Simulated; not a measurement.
# Formation energy and levels of the vacancy V_F in BaLiF3 (Pm-3m)

Wanted: the transition levels of a vacancy in BaLiF3 (Pm-3m), from a cell of 80 host atoms with 1 F taken out.

Calculated with an electronic-structure code; place-levels on PBEsol runs: charge-transition levels and formation energies with image-charge correction and potential alignment at the atomic sites.

### Step 1. Set-up

The cell holds 79 atoms: 16 Ba, 16 Li and 47 F. Cell: a = 11.197 Å, b = 11.197 Å, c = 11.197 Å, α = 60.0°, β = 60.0°, γ = 60.0°. It derives from BaLiF3 (space group Pm-3m). Nearest the centre at fractional (0.500, 0.250, 0.750): Li53 at 1.98 Å, Li14 at 1.98 Å, F49 at 2.80 Å, F40 at 2.80 Å, Ba41 at 2.80 Å, F57 at 2.80 Å, F76 at 2.80 Å, Ba70 at 2.80 Å.

Coordinates:

```xyz
79
Lattice="0.0000 7.9172 7.9172 7.9172 0.0000 7.9172 7.9172 7.9172 0.0000" Properties=species:S:1:pos:R:3 pbc="T T T"
Ba    0.0000    0.0000    0.0000
Ba    3.9586    3.9586    3.9586
Li    1.9793    1.9793    1.9793
Li    5.9379    5.9379    5.9379
F     3.9586    1.9793    1.9793
F     0.0000    1.9793    1.9793
F     1.9793    1.9793    0.0000
F     1.9793    1.9793    3.9586
F     1.9793    0.0000    1.9793
F     1.9793    3.9586    1.9793
Ba    3.9586    3.9586    0.0000
Ba    7.9172    7.9172    3.9586
Li    5.9379    5.9379    1.9793
Li    9.8965    9.8965    5.9379
F     7.9172    5.9379    1.9793
F     3.9586    5.9379    1.9793
F     5.9379    5.9379    0.0000
F     5.9379    5.9379    3.9586
F     5.9379    3.9586    1.9793
F     5.9379    7.9172    1.9793
Ba    3.9586    0.0000    3.9586
Ba    7.9172    3.9586    7.9172
Li    5.9379    1.9793    5.9379
Li    9.8965    5.9379    9.8965
F     7.9172    1.9793    5.9379
F     3.9586    1.9793    5.9379
F     5.9379    1.9793    3.9586
F     5.9379    1.9793    7.9172
F     5.9379    0.0000    5.9379
F     5.9379    3.9586    5.9379
Ba    7.9172    3.9586    3.9586
Ba   11.8758    7.9172    7.9172
Li    9.8965    5.9379    5.9379
Li   13.8551    9.8965    9.8965
F    11.8758    5.9379    5.9379
F     7.9172    5.9379    5.9379
F     9.8965    5.9379    3.9586
F     9.8965    5.9379    7.9172
F     9.8965    3.9586    5.9379
F     9.8965    7.9172    5.9379
Ba    0.0000    3.9586    3.9586
Ba    3.9586    7.9172    7.9172
Li    1.9793    5.9379    5.9379
Li    5.9379    9.8965    9.8965
F     3.9586    5.9379    5.9379
F     0.0000    5.9379    5.9379
F     1.9793    5.9379    3.9586
F     1.9793    5.9379    7.9172
F     1.9793    3.9586    5.9379
F     1.9793    7.9172    5.9379
Ba    3.9586    7.9172    3.9586
Ba    7.9172   11.8758    7.9172
Li    5.9379    9.8965    5.9379
Li    9.8965   13.8551    9.8965
F     3.9586    9.8965    5.9379
F     5.9379    9.8965    3.9586
F     5.9379    9.8965    7.9172
F     5.9379    7.9172    5.9379
F     5.9379   11.8758    5.9379
Ba    3.9586    3.9586    7.9172
Ba    7.9172    7.9172   11.8758
Li    5.9379    5.9379    9.8965
Li    9.8965    9.8965   13.8551
F     7.9172    5.9379    9.8965
F     3.9586    5.9379    9.8965
F     5.9379    5.9379    7.9172
F     5.9379    5.9379   11.8758
F     5.9379    3.9586    9.8965
F     5.9379    7.9172    9.8965
Ba    7.9172    7.9172    7.9172
Ba   11.8758   11.8758   11.8758
Li    9.8965    9.8965    9.8965
Li   13.8551   13.8551   13.8551
F    11.8758    9.8965    9.8965
F     7.9172    9.8965    9.8965
F     9.8965    9.8965    7.9172
F     9.8965    9.8965   11.8758
F     9.8965    7.9172    9.8965
F     9.8965   11.8758    9.8965
```

Known beforehand: the electronic dielectric constant, 2.69, and the static one, 15.66, from a response run on this crystal (DFPT, PBEsol) at that run's own cell.

The cell's shortest repeat is 11.2 Å.

### Step 2. The runs of each charge state

A transition level is the Fermi level at which two charge states cost the same, so each charge needs its own total energy, at its own relaxed structure.

Random displacements of about 0.05 Å break the site symmetry at the start, so that the relaxation can reach a distorted minimum if there is one. Forces are taken at one point at (¼, ¼, ¼). The cell holds 1 electron more than the neutral one, with a uniform background that keeps it neutral on the whole.

The sampling was tested on the host first: at the k-points planned (1x1x1 shifted 0.25 0.25 0.25) its energy lies 0.005 eV an atom from the dense-mesh value, under the bound of 0.02 eV set for this test; that bounds the host's error, not the defect's.

One state's input; the others differ in charge, spin, start and seed, and in occupations where the table says so.

Contents of qm1.relax/input.yaml:

```yaml
crystal:
  lattice:
    - [0.0, 3.95861044, 3.95861044]
    - [3.95861044, 0.0, 3.95861044]
    - [3.95861044, 3.95861044, 0.0]
  atoms:
    - { symbol: Ba, position: [0.0, 0.0, 0.0] }
    - { symbol: Ba, position: [0.5, 0.5, 0.5] }
    - { symbol: Li, position: [0.25, 0.25, 0.25] }
    - { symbol: Li, position: [0.75, 0.75, 0.75] }
    - { symbol: F, position: [0.0, 0.5, 0.5] }
    - { symbol: F, position: [0.5, 0.0, 0.0] }
    - { symbol: F, position: [0.0, 0.0, 0.5] }
    - { symbol: F, position: [0.5, 0.5, 0.0] }
    - { symbol: F, position: [0.0, 0.5, 0.0] }
    - { symbol: F, position: [0.5, 0.0, 0.5] }
  supercell: [2, 2, 2]
  defects: [{ vacancy: 54 }]
total_charge: -1
basis:
  ecutwfc: 420
  xc_grid: 2
hamiltonian:
  xc: pbesol
kpoints:
  mp_grid: { grid: [1, 1, 1], shift: [0.25, 0.25, 0.25] }
scf:
  occupations: { method: fixed }
  max_iter: 80
output:
  forces: true
  charged_corrections: { epsilon: 2.69, static_epsilon: 15.66 }
relax:
  f_tol: 0.02
  max_steps: 80
  random_displacement: { amplitude: 0.05, seed: 3326 }
checkpoint:
  write: "../qm1.relax.run"
  compress: false
  write_wavefunctions: true
  write_every: 100000
```

Started as:

```console
$ dft run input.yaml --threads 4 --pin off --max-ram 7536MiB --backend cpu --events-out ev --progress --plain --runs-dir out
```

Defect states can disperse in a cell of this size, so the energy is taken again at a 2×2×2 shifted mesh, on the relaxed structure.

The run of this state that the levels use, under PBEsol:

Contents of qm1.point/input.yaml:

```yaml
crystal:
  checkpoint: "../qm1.relax.run"
  host: checkpoint
total_charge: -1
basis:
  ecutwfc: 420
  xc_grid: 2
hamiltonian:
  xc: pbesol
kpoints:
  mp_grid: { grid: [2, 2, 2], shift: [0.5, 0.5, 0.5] }
scf:
  occupations: { method: fermi_dirac, width: 0.01 }
  max_iter: 80
output:
  forces: true
  eigenvalues: true
  charged_corrections:
    epsilon: 2.69
    static_epsilon: 15.66
    defect_position: [0.5, 0.25, 0.75]
  eigenstates: { localisation: true }
  populations: true
  band_densities: [{ bands: [v1, v1] }, { bands: [c1, c1] }]
  write_density: true
  write_potential: true
  volumetric_format: npy
checkpoint:
  read: "../qm1.relax.run"
  write: "../qm1.point.run"
  compress: false
  write_wavefunctions: false
  write_every: 100000
```

Relaxations under PBEsol at one point at (¼, ¼, ¼); times on 4 threads of Intel Xeon Platinum 8124M at 3.00GHz (Skylake/Cascade Lake), shared host:

| charge | moment (μB) | occupations | outcome | steps | largest displacement against the far atoms (Å) | time |
| --- | --- | --- | --- | --- | --- | --- |
| −1 | 0 | fixed | converged | 6 | 0.06 | 66 s |
| 0 | 1 | fixed | converged | 4 | 0.07 | 1.7 min |
| +1 | 0 | fixed | converged | 5 | 0.16 | 63 s |
| −1 | 2 | fixed | converged | 5 | 0.07 | 1.8 min |

Single points under PBEsol at a 2×2×2 shifted mesh; times on 4 threads of Intel Xeon Platinum 8124M at 3.00GHz (Skylake/Cascade Lake), shared host:

| charge | moment (μB) | occupations | outcome | time |
| --- | --- | --- | --- | --- |
| −1 | 0 | fermi-dirac | converged | 82 s |
| 0 | 1 | fermi-dirac | converged | 2.7 min |
| +1 | 0 | fermi-dirac | converged | 76 s |
| −1 | 2 | fermi-dirac | converged | 2.7 min |

Distances (Å) from the ideal centre to the nearest atoms after relaxation with PBEsol:

| charge | moment (μB) | 1. | 2. | 3. | 4. | 5. | 6. |
| --- | --- | --- | --- | --- | --- | --- | --- |
| −1 | 0 | Li 1.94 | Li 1.95 | Ba 2.74 | Ba 2.75 | Ba 2.75 | Ba 2.75 |
| −1 | 2 | Li 2.04 | Li 2.05 | F 2.78 | F 2.79 | F 2.79 | F 2.79 |
| 0 | 1 | Li 2.04 | Li 2.05 | F 2.78 | F 2.79 | F 2.79 | F 2.79 |
| +1 | 0 | Li 2.12 | Li 2.13 | F 2.64 | F 2.65 | F 2.65 | F 2.65 |

### Step 3. Placing the levels, PBEsol

A charged cell interacts with its images and the background, and its potential has another zero than the host's. place-levels removes the first by a point-charge model, screened by the static dielectric constant since the ions have relaxed around the charge, and the second by comparing potentials at atoms far from the defect.

The host is a run of the defect-free crystal in the same cutoffs, grids and k-points, so that basis and sampling errors cancel in part in the differences. Its band edges come from a run of the primitive cell that searches the zone for them. Chemical potentials are energies per atom of F (F2 molecule), run with the same functional and cutoff.

Contents of levels.point.yaml:

```yaml
host:
  run: host.point.run
  levels_from: { run: edges.point.run }
states: [qm1.point.run, q0_M1.point.run, qp1.point.run, qm1_M2.point.run]
geometry_from:
  qm1.point.run: qm1.relax.run
  q0_M1.point.run: q0_M1.relax.run
  qp1.point.run: qp1.relax.run
  qm1_M2.point.run: qm1_M2.relax.run
chemical_potentials:
  F:
    energy: -797.642924
    dataset: <sha256 of the dataset>
epsilon: 2.69
static_epsilon: 15.66
vertical:
  - { from: qm1.point.run, to: qm1.point_neutral.run }
  - { from: qp1.point.run, to: qp1.point_neutral.run }
  - { from: qm1_M2.point.run, to: qm1_M2.point_neutral.run }
```

Started as:

```console
$ dft place-levels levels.point.yaml -- --threads 4 --pin off --max-ram 7536MiB
```

Numbers of over 12 decimals in the logs are rounded to 6 here.

Log:

```text
[... repeated set-up lines and file paths are left out, and long positions are rounded to six places ...]
(+1/0) 5.733 eV above the valence edge, 0.884 eV under the conduction edge
(0/-1) 6.642 eV above the valence edge, in the conduction band
formation energy of charge +1: +0.809 eV with the Fermi level at the valence edge
formation energy of charge 0: +6.542 eV with the Fermi level at the valence edge
formation energy of charge -1: +13.184 eV with the Fermi level at the valence edge
vertical -1 to 0: no energy, since no alignment is typed
  the change from vertical[0].from (qm1.point.run) to vertical[0].to (qm1.point_neutral.run): by its potential at epsilon 2.69 it stands at 0.500 0.250 0.750, with an rms radius of about 2.3 Å (1.3 1.3 1.3 Å across the planes of the cell's vectors); [...]
vertical +1 to 0: no energy, since no alignment is typed
  the change from vertical[1].from (qp1.point.run) to vertical[1].to (qp1.point_neutral.run): by its potential at epsilon 2.69 it stands at 0.500 0.250 0.750, with an rms radius of about 2.8 Å (1.6 1.6 1.6 Å across the planes of the cell's vectors); [...]
vertical -1 to 0: no energy, since no alignment is typed
  the change from vertical[2].from (qm1_M2.point.run) to vertical[2].to (qm1_M2.point_neutral.run): by its potential at epsilon 2.69 it is spread over the cell along a vector, with an rms radius of about 7.6 Å (4.4 4.4 4.4 Å across the planes of the cell's [...]
  edges by pbesol of host.levels_from (edges.point.run), its mesh sampled to repeats of 27.71 Å (the valence edge +0.014 eV and the conduction edge -0.190 eV from those of the host's own run), gap 6.617 eV; the host is sampled to repeats of 22.39 Å
  the defect's cells are sampled to repeats of 22.39 Å, like sampling
  charge +1: -134825.2891 eV with its correction of +0.050 eV, at epsilon 15.66, aligned at sites: -0.0834 eV, mean over 27 atomic sites at or beyond 5.60 Å from the defect at [0.5000, 0.2500, 0.7500], with +0.002570 for the charge's moments and without [...]
  charge 0: +0.000 eV for its dipole among its images, +0.000 omitted
  charge -1: -134802.8180 eV with its correction of +0.231 eV, at epsilon 15.66, aligned at sites: -0.0982 eV, mean over 27 atomic sites at or beyond 5.60 Å from the defect at [0.5000, 0.2500, 0.7500], with -0.001668 for the charge's moments and without [...]
  charge -1: states[3] (qm1_M2.point.run) stands 0.449 eV higher, with a moment of 2.00 μB against 0.00
  states[3] (qm1_M2.point.run): levels filled in part (TS 0.005 eV): its energy is of no whole electron's
  of states[2] (qp1.point.run): it parts from the run at its places by a charge that spreads by about 1.6 Å along one vector (1.6 Å or more is wide), by its potential at epsilon 2.69, taken for that of held ions (one typed too small widens it), where the cell [...]
  of states[3] (qm1_M2.point.run): it parts from the run at its places by a charge that spreads by about 4.4 Å along one vector (1.6 Å or more is wide), by its potential at epsilon 2.69, taken for that of held ions (one typed too small widens it), where the [...]
  of vertical[1].from (qp1.point.run): its displacements don't fall off away from the defect: farther atoms stand 0.013 Å off the host's places. [...]
  vertical[1].to (qp1.point_neutral.run): levels filled in part (TS 0.004 eV): its energy is of no whole electron's
  of vertical[1].to (qp1.point_neutral.run): its displacements don't fall off away from the defect: farther atoms stand 0.013 Å off the host's places. [...]
  vertical[2].from (qm1_M2.point.run): levels filled in part (TS 0.005 eV): its energy is of no whole electron's
  of vertical[2].from (qm1_M2.point.run): its moments are held at its close (magnetization.spin_locking), by a field of 0.220 eV a Bohr magneton, and its energy and levels are of the state that this holds: a run that lets them go can end lower; [...]
```

Run time: 0.79 s. Hardware: 4 threads of Intel Xeon Platinum 8124M at 3.00GHz (Skylake/Cascade Lake), shared host.

Under PBEsol the gap is 6.62 eV, (+1/0) 5.73, (0/−1) 6.64 (outside the gap) eV.

Levels between the charges placed, in eV above the valence top:

|  | gap (eV) | (+1/0) | (0/−1) |
| --- | --- | --- | --- |
| PBEsol | 6.62 | 5.73 | 6.64 |

Corrections by state:

| charge | moment (μB) | image terms and alignment (eV) | band filling (eV) | ε used | over the lowest of its charge, as the program ranks them, band filling apart (eV) |
| --- | --- | --- | --- | --- | --- |
| +1 | 0.0 | 0.050 | - | 15.66 | 0.000 |
| 0 | 1.0 | 0.000 | - | - | 0.000 |
| −1 | 0.0 | 0.231 | - | 15.66 | 0.000 |
| −1 | 2.0 | 0.205 | - | 15.66 | 0.449 |

The charged structures listed were also run neutral, and place-levels reads from each pair, by the potential or the spins, how wide the charge is by which they differ; that can be the carrier of either run.

| charge | rms radius (Å) | spread where it is widest against the cell (Å) | wide from (Å) | reading |
| --- | --- | --- | --- | --- |
| +1 | 2.8 | 1.64 | 1.58 | wide |
| −1 | 2.3 | 1.33 | 1.58 | narrow |

The neutral runs of these pairs need not share the spin of the lowest neutral state, and very wide values only mean spread over the cell.

From the program's caveats on the states, each cut to its opening words:

- charge +1: it parts from the run at its places by a charge that spreads by about 1.6 Å along one vector (1.6 Å or more is wide), by its potential at epsilon 2.69, taken [...]
- charge +1: its alignment with the host at atomic sites is doubtful: the mean over the far sites moves by -0.0655 eV from their farther parts to their nearer, more than [...]
- charge +1: its displacements don't fall off away from the defect: farther atoms stand 0.013 Å off the host's places
- charge −1 (2 μB): it parts from the run at its places by a charge that spreads by about 4.4 Å along one vector (1.6 Å or more is wide), by its potential at epsilon 2.69, taken [...]
- charge −1 (2 μB): its moments are held at its close (magnetization.spin_locking), by a field of 0.220 eV a Bohr magneton, and its energy and levels are of the state that this [...]

Chemical potentials of the elements' reference phases, run alike. Formation energy by charge state (elemental references; gap 6.62 eV):

| charge | at valence top (eV) | at conduction bottom (eV) | correction included (eV) |
| --- | --- | --- | --- |
| +1 | 0.81 | 7.43 | 0.05 |
| 0 | 6.54 | 6.54 | 0.00 |
| −1 | 13.18 | 6.57 | 0.23 |

```
Fermi level (eV)  lowest formation energy (eV)
            0.00                          0.81
            0.60                          1.41
            1.20                          2.01
            1.80                          2.61
            2.40                          3.21
            3.01                          3.81
            3.61                          4.42
            4.21                          5.02
            4.81                          5.62
            5.41                          6.22
            6.02                          6.54
            6.62                          6.54
```

[end of part 1 of 2]

[Logs are printed without paths, hosts, clocks, repeated set-up lines and the standing remarks that a program may print on its own settings, such as how far it seeks lower states.]

[Hosts, paths, dates, database ids (printed as entryN), source tags and the programs' standing remarks are cut or masked in the printed files.]

[Where a table of states has a column of steps, it counts the stored structures, which are thinned; the runs took as many ionic steps or more.]

[A defect's name tells the site on which it was built; relaxed atoms can leave that site.]

[For some hosts the program warned that the k-mesh of the response run may be too coarse for force constants and the static dielectric constant; such warnings are not shown here.]
